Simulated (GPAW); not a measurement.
## Ag2O (Pn-3m): the Ag L₃ absorption edge

What does one-electron theory with a core hole give for the Ag L₃ edge of Ag2O (Pn-3m)?

Method: X-ray absorption from dipole matrix elements to empty bands, plane-wave PAW RPBE, in GPAW 26.7.0.

The database entry behind the starting cell is an old determination (1922), so it need not match the best structure at ambient conditions.

### Step 1. The starting structure

It takes space group Pn-3m (No. 224, cubic). Conventional cell: a = 4.718 Å, b = 4.718 Å, c = 4.718 Å, α = 90.00°, β = 90.00°, γ = 90.00°. Nearest to Ag lie 2 O at 2.04 Å. Nearest to O lie 4 Ag at 2.04 Å. Farther neighbours and most contacts between anions are not listed.

Structure file:

```xyz
6
Lattice="4.7180 0.0000 0.0000 0.0000 4.7180 0.0000 0.0000 0.0000 4.7180" Properties=species:S:1:pos:R:3 pbc="T T T"
Ag    3.5385    1.1795    3.5385
Ag    3.5385    3.5385    1.1795
Ag    1.1795    3.5385    3.5385
Ag    1.1795    1.1795    1.1795
O     2.3590    2.3590    2.3590
O     0.0000    0.0000    0.0000
```

### Step 2. The field without a hole

A plain self-consistent run shows whether there is a gap, which decides the set-up of the core-hole run.

File scf.py:

```python
import numpy as np
from ase import Atoms
from ase.parallel import parprint, paropen
from gpaw import GPAW, PW, FermiDirac, Mixer, MixerDif, setup_paths
from gpaw.test import gen
setup_paths.insert(0, '.')
gen('Ag', name='nch2p', xcname='RPBE', corehole=(2, 1, 0), write_xml=True)
from gpaw.mpi import world
world.barrier()

atoms = Atoms('Ag4O2',
    cell=[[4.718, 0, 0],
     [0, 4.718, 0],
     [0, 0, 4.718]],
    scaled_positions=[[0.75, 0.25, 0.75],
     [0.75, 0.75, 0.25],
     [0.25, 0.75, 0.75],
     [0.25, 0.25, 0.25],
     [0.5, 0.5, 0.5],
     [0, 0, 0]],
    pbc=True)
atoms.calc = calc = GPAW(legacy_gpaw=True, mode=PW(500), xc='RPBE', setups={0: 'nch2p'},
    kpts={'size': (5, 5, 5), 'gamma': True}, occupations=FermiDirac(0.05),
    charge=0, mixer=Mixer(0.1, 5, 50), maxiter=150,
    convergence={'density': 0.0001}, txt='scf.txt')
energy = atoms.get_potential_energy() + calc.get_reference_energy()
ef = calc.get_fermi_level()
out = dict(energy=energy, fermi=ef, forces=atoms.get_forces().tolist())
parprint(f'all-electron energy {energy:.4f} eV, Fermi level {ef:.4f} eV')
ev = np.array([[calc.get_eigenvalues(k, s) for k in range(len(calc.get_ibz_k_points()))] for s in range(calc.get_number_of_spins())])
out['homo'], out['lumo'], out['counts'] = ev[ev < ef].max(), ev[ev > ef].min(), sorted(set((ev < ef).sum((0, 2)).tolist()))
out['filled'] = (ev[:, 0] < ef).sum(1).tolist()
import json
with paropen('out.json', 'w') as f:
    json.dump(out, f)
```

Launch:

```bash
> OMP_NUM_THREADS=1 mpirun -n 4 gpaw python scf.py
```

Numbers of over 12 decimals in the logs are rounded to 6 here.

What it wrote:

```text
Input parameters:
  convergence: {density: 0.0001}
  kpts: {gamma: True,
         size: (5, 5, 5)}
  maxiter: 150
  mixer: {backend: pulay,
          beta: 0.1,
          method: separate,
          nmaxold: 5,
          weight: 50}
  mode: {ecut: 500.0,
         name: pw}
  occupations: {fixmagmom: False,
                name: fermi-dirac,
                width: 0.05}
  setups: {0: nch2p}
  xc: RPBE

Initialize ...

[... PAW data sets ...]

Reference energy: -582511.299068  # eV

Spin-paired calculation

[... convergence settings ...]
Symmetries present (total): 6
  [... symmetry matrices ...]

125 k-points: 5 x 5 x 5 Monkhorst-Pack grid
19 k-points in the irreducible part of the Brillouin zone
       k-points in crystal coordinates                weights
   0:     0.00000000    0.00000000    0.00000000          1/125
   1:     0.20000000   -0.20000000    0.20000000          2/125
   2:     0.20000000    0.00000000    0.00000000          6/125
   3:     0.20000000    0.00000000    0.20000000          6/125
   4:     0.20000000    0.20000000    0.00000000          6/125
   5:     0.20000000    0.20000000    0.20000000          6/125
   6:     0.40000000   -0.40000000    0.40000000          2/125
   7:     0.40000000   -0.20000000    0.20000000          6/125
   8:     0.40000000   -0.20000000    0.40000000          6/125
   9:     0.40000000    0.00000000    0.00000000          6/125
          ...
  18:     0.40000000    0.40000000    0.40000000          6/125

Wave functions: Plane wave expansion
  Cutoff energy: 500.000 eV
  Number of coefficients (min, max): 2601, 2674
  Pulay-stress correction: 0.000000 eV/Ang^3 (de/decut=0.000000)
  Using FFTW library
  Wavefunction extrapolation:
    Improved wavefunction reuse through dual PAW basis

Occupation numbers: Fermi-Dirac:
  width: 0.0500  # eV

Eigensolver
   Davidson(niter=2)

Densities:
  Coarse grid: 25*25*25 grid
  Fine grid: 50*50*50 grid
  Total Charge: 0.000000

Density mixing:
  Method: separate
  Backend: pulay
  Linear mixing parameter: 0.1
  old densities: 5
  Width of damping distribution: 1.1
  Damping of long wavelength oscillations: 50

[... Hamiltonian set-up ...]
Number of atoms: 6
Number of atomic orbitals: 56
Number of bands in calculation: 52
Number of valence electrons: 80
Bands to converge: occupied

... initialized

Initializing position-dependent things.

Density initialized from atomic densities
Creating initial wave functions:
  52 bands from LCAO basis set

Positions:
   0 Ag     3.538500    1.179500    3.538500    ( 0.0000,  0.0000,  0.0000)
   1 Ag     3.538500    3.538500    1.179500    ( 0.0000,  0.0000,  0.0000)
   2 Ag     1.179500    3.538500    3.538500    ( 0.0000,  0.0000,  0.0000)
   3 Ag     1.179500    1.179500    1.179500    ( 0.0000,  0.0000,  0.0000)
   4 O      2.359000    2.359000    2.359000    ( 0.0000,  0.0000,  0.0000)
   5 O      0.000000    0.000000    0.000000    ( 0.0000,  0.0000,  0.0000)

Unit cell:
           periodic     x           y           z      points  spacing
  1. axis:    yes    4.718000    0.000000    0.000000    25     0.1887
  2. axis:    yes    0.000000    4.718000    0.000000    25     0.1887
  3. axis:    yes    0.000000    0.000000    4.718000    25     0.1887

  Lengths:   4.718000   4.718000   4.718000
  Angles:   90.000000  90.000000  90.000000

Effective grid spacing dv^(1/3) = 0.1887

iter:   1   -22.643133
iter:   2   -20.377907   -1.59  -1.42
iter:   3   -18.871492   -1.54  -1.54
iter:   4   -19.024535   -2.49  -1.82
iter:   5   -18.876679   -2.86  -1.90
iter:   6   -18.833707   -2.50  -2.20
iter:   7   -18.827229   -3.79  -2.82
iter:   8   -18.826968c  -4.30  -3.14
iter:   9   -18.826097c  -4.83  -3.17
iter:  10   -18.826099c  -6.67  -4.03c
iter:  11   -18.826105c  -6.90  -4.10c
iter:  12   -18.826104c  -7.17  -4.32c
iter:  13   -18.826104c  -8.86c -4.81c

Converged after 13 iterations.

Dipole moment: (-0.000000, 0.000000, -0.000000) |e|*Ang

Energy contributions relative to reference atoms: (reference = -582511.299068)

Kinetic:        +34.526146
Potential:      -35.956592
External:        +0.000000
XC:             -17.870253
Entropy (-ST):   -0.002443
Local:           +0.475815
SIC:             +0.000000
--------------------------
Free energy:    -18.827326
Extrapolated:   -18.826104

Showing only first 2 kpts
 Kpt  Band  Eigenvalues  Occupancy
  0    38      5.00899    1.68417
  0    39      5.00899    1.68416
  0    40      5.05589    1.35219
  0    41      7.04842    0.00000

  1    38      4.09363    2.00000
  1    39      4.57518    1.99994
  1    40      6.23241    0.00000
  1    41      8.24842    0.00000

Fermi level: 5.09268

No gap
No difference between direct/indirect transitions

Forces in eV/Ang:
  0 Ag   -0.00158    0.00158   -0.00158
  1 Ag   -0.00158   -0.00158    0.00158
  2 Ag    0.00158   -0.00158   -0.00158
  3 Ag    0.00158    0.00158    0.00158
  4 O     0.00001   -0.00001    0.00001
  5 O    -0.00000    0.00000   -0.00000
Scalar-relativistic atomic RPBE calculation for Ag (Silver, Z=47)
Core hole in 2p state (2p occupation: 6.0)
750 radial gridpoints.
|------------------------------------------------|
|------------------------------------------------|
[... the atom generator's iteration count ...]

Energy contributions:
-------------------------
Kinetic:    +5516.952289
XC:          -149.377003
Potential: -10681.760168
-------------------------
Total:      -5314.184882

state      eigenvalue         ekin         rmax
-----------------------------------------------
1s^2.0 :  -929.984018  1181.994871        0.020
2s^2.0 :  -136.967113   243.455155        0.114
2p^6.0 :  -122.931271   232.189939        0.091
3s^2.0 :   -25.110805    67.642131        0.333
3p^6.0 :   -20.486501    62.728516        0.326
3d^10.0:   -13.170189    56.529292        0.274
4s^2.0 :    -3.487796    16.890682        0.823
4p^6.0 :    -2.150668    13.978599        0.877
4d^10.0:    -0.271425     7.694836        1.037
5s^1.0 :    -0.157177     1.363003        2.504
5p^0.0 :    -0.027761     0.385498        4.103
-----------------------------------------------
(units: Bohr and Hartree)

Generating PAW setup
Kinetic energy of the core from tauc = 5489.78803949285
Cutoffs:
rc(s)=2.430
rc(p)=2.510
rc(d)=2.230
rc(vbar)=2.460
rc(comp)=2.370
rc(nct)=2.510

Kinetic energy of the core states: 5354.769330
Charge: 0.0
Core electrons: 30.0
Valence electrons: 17.0
Pseudo-core charge: 0.068829
Shape function alpha=1.780
Pseudo-electron charge 6.137399
state    eigenvalue         norm
--------------------------------
5s(1) :    -0.157177     1.049750
*s    :     0.842823
4p(6) :    -2.150668     0.097472
5p(0) :    -0.027761     1.000347
4d(10):    -0.271425     0.443399
*d    :     0.728575
--------------------------------

Diagonalizing with gridspacing h=0.050

state   all-electron     PAW
-------------------------------
5s:      -0.157177    -0.157304
4p:      -2.150668    -2.151182
4d:      -0.271425    -0.272244
*f:                    0.067859
-------------------------------
all-electron energy -582530.1252 eV, Fermi level 5.0927 eV
```

It took 15 s on 4 MPI ranks of Arm Neoverse V2, shared host; peak memory 0.22 GiB.

The mesh shows no gap, so the system is treated as a metal and the core electron is put at the Fermi level (neutral cell).

### Step 3. Spectrum without a core hole, Ag atom 1

Without a hole the spectrum is the empty density of states of the right symmetry on the absorber, weighted by matrix elements. It needs only the small cell and serves as the baseline. The data set with a hole of occupation 0 only carries the core orbital.

The absorber has 2 O at 2.04 Å (linear, site symmetry -3m).

File xas.py:

```python
import numpy as np
from ase import Atoms
from ase.parallel import parprint, paropen
from gpaw import GPAW, PW, FermiDirac, Mixer, MixerDif, setup_paths
from gpaw.test import gen
setup_paths.insert(0, '.')
gen('Ag', name='nch2p', xcname='RPBE', corehole=(2, 1, 0), write_xml=True)
from gpaw.mpi import world
world.barrier()

atoms = Atoms('Ag4O2',
    cell=[[4.718, 0, 0],
     [0, 4.718, 0],
     [0, 0, 4.718]],
    scaled_positions=[[0.75, 0.25, 0.75],
     [0.75, 0.75, 0.25],
     [0.25, 0.75, 0.75],
     [0.25, 0.25, 0.25],
     [0.5, 0.5, 0.5],
     [0, 0, 0]],
    pbc=True)
atoms.calc = calc = GPAW(legacy_gpaw=True, mode=PW(500), xc='RPBE', setups={0: 'nch2p'},
    kpts={'size': (7, 7, 7), 'gamma': True}, occupations=FermiDirac(0.1),
    charge=0, mixer=Mixer(0.1, 5, 50), maxiter=150,
    convergence={'density': 0.0001}, txt='scf.txt')
energy = atoms.get_potential_energy() + calc.get_reference_energy()
ef = calc.get_fermi_level()
out = dict(energy=energy, fermi=ef, forces=atoms.get_forces().tolist())
parprint(f'all-electron energy {energy:.4f} eV, Fermi level {ef:.4f} eV')
ev = np.array([[calc.get_eigenvalues(k, s) for k in range(len(calc.get_ibz_k_points()))] for s in range(calc.get_number_of_spins())])
out['homo'], out['lumo'], out['counts'] = ev[ev < ef].max(), ev[ev > ef].min(), sorted(set((ev < ef).sum((0, 2)).tolist()))
out['filled'] = (ev[:, 0] < ef).sum(1).tolist()

from ase.units import Ha
from gpaw.xas import dipole_matrix_elements
nb = int(calc.get_number_of_electrons() / 2) + 66
top, nb = nb, nb + 8 + nb // 12
nscf = calc.fixed_density(kpts={'size': (6, 6, 6), 'gamma': True}, nbands=nb,
    convergence={'bands': top, 'eigenstates': 1e-5}, maxiter=60, txt='nscf.txt')
cell = atoms.cell.array
ops = [cell.T @ U.T @ np.linalg.inv(cell.T) for U in nscf.wfs.kd.symmetry.op_scc]
E = np.arange(-25, 34, 0.1)
fwhm = np.interp(E, [4, 25], [2.4, 3.5])
Y, X, zero, highest = 0, 0, 1e9, 1e9
for spin in range(nscf.get_number_of_spins()):
    wfs = nscf.wfs
    A = dipole_matrix_elements(wfs.setups[0])
    eps = np.zeros((wfs.kd.nibzkpts, nb))
    d = np.zeros((3, A.shape[1], wfs.kd.nibzkpts, nb), complex)
    for kpt in wfs.kpt_u:
        if kpt.s == spin and 0 in kpt.P_ani:
            eps[kpt.k] = kpt.eps_n * Ha
            d[:, :, kpt.k] = (kpt.weight * wfs.nspins / 2) ** 0.5 * np.inner(A, kpt.P_ani[0])
    world.sum(eps)
    world.sum(d)
    T = np.einsum('amkn,bmkn->abkn', d, d.conj()).real
    T = sum(np.einsum('ai,ijkn,bj->abkn', R, T, R) for R in ops) / len(ops)
    empty = eps > ef
    zero, highest = min(zero, eps[empty].min()), min(highest, eps[:, top - 1].min())
    lines = [(eps, T, empty)] if spin == 0 else lines + [(eps, T, empty)]
for eps, T, empty in lines:
    f = np.einsum('aakn->akn', T).reshape(3, -1)
    x = eps.ravel() - zero
    w = np.interp(x, E, fwhm) / 2.35482
    g = np.exp(-0.5 * ((E[:, None] - x) / w) ** 2) / (w * (2 * np.pi) ** 0.5)
    Y = Y + (f * empty.ravel()) @ g.T
    X = X + (f * ~empty.ravel()) @ g.T
out.update(E=E.round(2).tolist(), xas=Y.tolist(), xes=X.tolist(), zero=zero, valid=highest - zero, nk=len(eps), nb=nb)
for i in range(0, len(E), 10):
    parprint(f'{E[i]:7.2f}', *(f'{v:10.3e}' for v in Y[:, i]))
import json
with paropen('out.json', 'w') as f:
    json.dump(out, f)
```

Launch:

```bash
> OMP_NUM_THREADS=1 mpirun -n 4 gpaw python xas.py
```

What it wrote:

```text
Input parameters:
  convergence: {density: 0.0001}
  kpts: {gamma: True,
         size: (7, 7, 7)}
  maxiter: 150
  mixer: {backend: pulay,
          beta: 0.1,
          method: separate,
          nmaxold: 5,
          weight: 50}
  mode: {ecut: 500.0,
         name: pw}
  occupations: {fixmagmom: False,
                name: fermi-dirac,
                width: 0.1}
  setups: {0: nch2p}
  xc: RPBE

Initialize ...

[...]
*d    :     0.728575
--------------------------------

Diagonalizing with gridspacing h=0.050

state   all-electron     PAW
-------------------------------
5s:      -0.157177    -0.157304
4p:      -2.150668    -2.151182
4d:      -0.271425    -0.272244
*f:                    0.067859
-------------------------------
all-electron energy -582530.1298 eV, Fermi level 5.1883 eV
[...]
32.00  3.295e-06  3.295e-06  3.295e-06
  33.00  3.818e-06  3.818e-06  3.818e-06
[key lines of the parts left out:]
Converged after 13 iterations.
Dipole moment: (0.000000, -0.000000, 0.000000) |e|*Ang
Free energy:    -18.835963
Fermi level: 5.18826
```

Wall time 58 s (4 MPI ranks); peak memory 0.35 GiB.

The Ag L₃ spectrum, Ag atom 1, no core hole (energy from the lowest empty level; intensity scaled to a mean of 1 over the first 20 eV):

```csv
E (eV),intensity
-2.0,0.02
-1.0,0.12
0.0,0.47
1.0,1.03
2.0,1.44
3.0,1.42
4.0,1.19
5.0,1.04
6.0,0.92
7.0,0.83
8.0,0.74
9.0,0.67
10.0,0.69
11.0,0.81
12.0,0.95
13.0,0.97
14.0,0.89
15.0,0.80
16.0,0.80
17.0,0.96
18.0,1.23
19.0,1.51
20.0,1.71
21.0,1.73
22.0,1.63
23.0,1.50
24.0,1.37
25.0,1.24
26.0,1.14
27.0,1.08
28.0,1.05
29.0,1.01
30.0,0.97
31.0,0.97
32.0,1.06
```

Main maxima below 30 eV (height): 2.4 eV (1.48), 12.6 eV (0.98) and 20.6 eV (1.74). At an L edge the dipole rule selects empty d and s states; the absorber's d shell is nominally full, so the onset shows only d character mixed into the empty bands.

The same matrix elements for filled bands give the Ag L₃ emission of Ag atom 1 (ground-state approximation; energy from the lowest empty level, largest value 1):

```csv
E (eV),emission
-24.00,0.00
-23.25,0.00
-22.50,0.00
-21.75,0.00
-21.00,0.00
-20.25,0.00
-19.50,0.00
-18.75,0.00
-18.00,0.00
-17.25,0.00
-16.50,0.00
-15.75,0.00
-15.00,0.00
-14.25,0.00
-13.50,0.00
-12.75,0.00
-12.00,0.00
-11.25,0.00
-10.50,0.00
-9.75,0.00
-9.00,0.01
-8.25,0.03
-7.50,0.07
-6.75,0.13
-6.00,0.23
-5.25,0.44
-4.50,0.78
-3.75,0.99
-3.00,0.89
-2.25,0.58
-1.50,0.33
-0.75,0.18
0.00,0.08
0.75,0.03
1.50,0.01
2.25,0.00
3.00,0.00
```

Emission maxima: -3.6 eV (1.00).

### Step 4. Reference energy of the supercell

The photon energy needs a difference of total energies, so the cell and mesh of the coming hole run are first run without a hole.

scf.py, as its differences from that of step 2:

```diff
@@ -10,15 +10,21 @@
 
-atoms = Atoms('Ag4O2',
-    cell=[[4.718, 0, 0],
-     [0, 4.718, 0],
-     [0, 0, 4.718]],
-    scaled_positions=[[0.75, 0.25, 0.75],
-     [0.75, 0.75, 0.25],
-     [0.25, 0.75, 0.75],
-     [0.25, 0.25, 0.25],
-     [0.5, 0.5, 0.5],
-     [0, 0, 0]],
+atoms = Atoms('Ag8O4',
+    cell=[[4.718, 0, 4.718],
+     [0, 4.718, 4.718],
+     [0, -4.718, 4.718]],
+    scaled_positions=[[0.75, 0.125, 0.875],
+     [0.75, 0.625, 0.375],
+     [0.75, 0.125, 0.375],
+     [0.75, 0.625, 0.875],
+     [0.25, 0.625, 0.875],
+     [0.25, 0.125, 0.375],
+     [0.25, 0.125, 0.875],
+     [0.25, 0.625, 0.375],
+     [0.5, 0.25, 0.75],
+     [0.5, 0.75, 0.25],
+     [0, 0, 0],
+     [0, 0.5, 0.5]],
     pbc=True)
 atoms.calc = calc = GPAW(legacy_gpaw=True, mode=PW(500), xc='RPBE', setups={0: 'nch2p'},
-    kpts={'size': (5, 5, 5), 'gamma': True}, occupations=FermiDirac(0.05),
+    kpts={'size': (5, 5, 5), 'gamma': True}, occupations=FermiDirac(0.1),
     charge=0, mixer=Mixer(0.1, 5, 50), maxiter=150,
```

Launch:

```bash
> OMP_NUM_THREADS=1 mpirun -n 4 gpaw python scf.py
```

What it wrote:

```text
Input parameters:
  convergence: {density: 0.0001}
  kpts: {gamma: True,
         size: (5, 5, 5)}
  maxiter: 150
  mixer: {backend: pulay,
          beta: 0.1,
          method: separate,
          nmaxold: 5,
          weight: 50}
  mode: {ecut: 500.0,
         name: pw}
  occupations: {fixmagmom: False,
                name: fermi-dirac,
                width: 0.1}
  setups: {0: nch2p}
  xc: RPBE

Initialize ...

[...]
*s    :     0.842823
4p(6) :    -2.150668     0.097472
5p(0) :    -0.027761     1.000347
4d(10):    -0.271425     0.443399
*d    :     0.728575
--------------------------------

Diagonalizing with gridspacing h=0.050

state   all-electron     PAW
-------------------------------
5s:      -0.157177    -0.157304
4p:      -2.150668    -2.151182
4d:      -0.271425    -0.272244
*f:                    0.067859
-------------------------------
all-electron energy -1165060.2540 eV, Fermi level 5.1905 eV
[key lines of the parts left out:]
Converged after 13 iterations.
Dipole moment: (-0.000038, -33.781623, -0.000038) |e|*Ang
Free energy:    -37.667332
Fermi level: 5.19053
```

Run time: 72 s. Hardware: 4 MPI ranks; peak memory 0.35 GiB; 4.8 min of CPU time.

Reference energy: -1165060.254 eV with the cores included.

(Continued in part 2 of 3.)

[Banner, clock and machine lines of the logs are left out without a mark of their own.]

[Logs are printed without paths, hosts, clocks, repeated set-up lines and the standing remarks that a program may print on its own settings, such as how far it seeks lower states.]

[Hosts, paths, dates, database ids (printed as entryN), source tags and the programs' standing remarks are cut or masked in the printed files.]

[Lists of maxima count a maximum above −3 eV only where it reaches 4 % of the highest in the window and stands out from its surroundings by 2 % of it (1.5 % where it reaches 55 %); shoulders and weaker maxima are passed over, and of the rest the first, up to two pre-edge ones and the few strongest are named.]
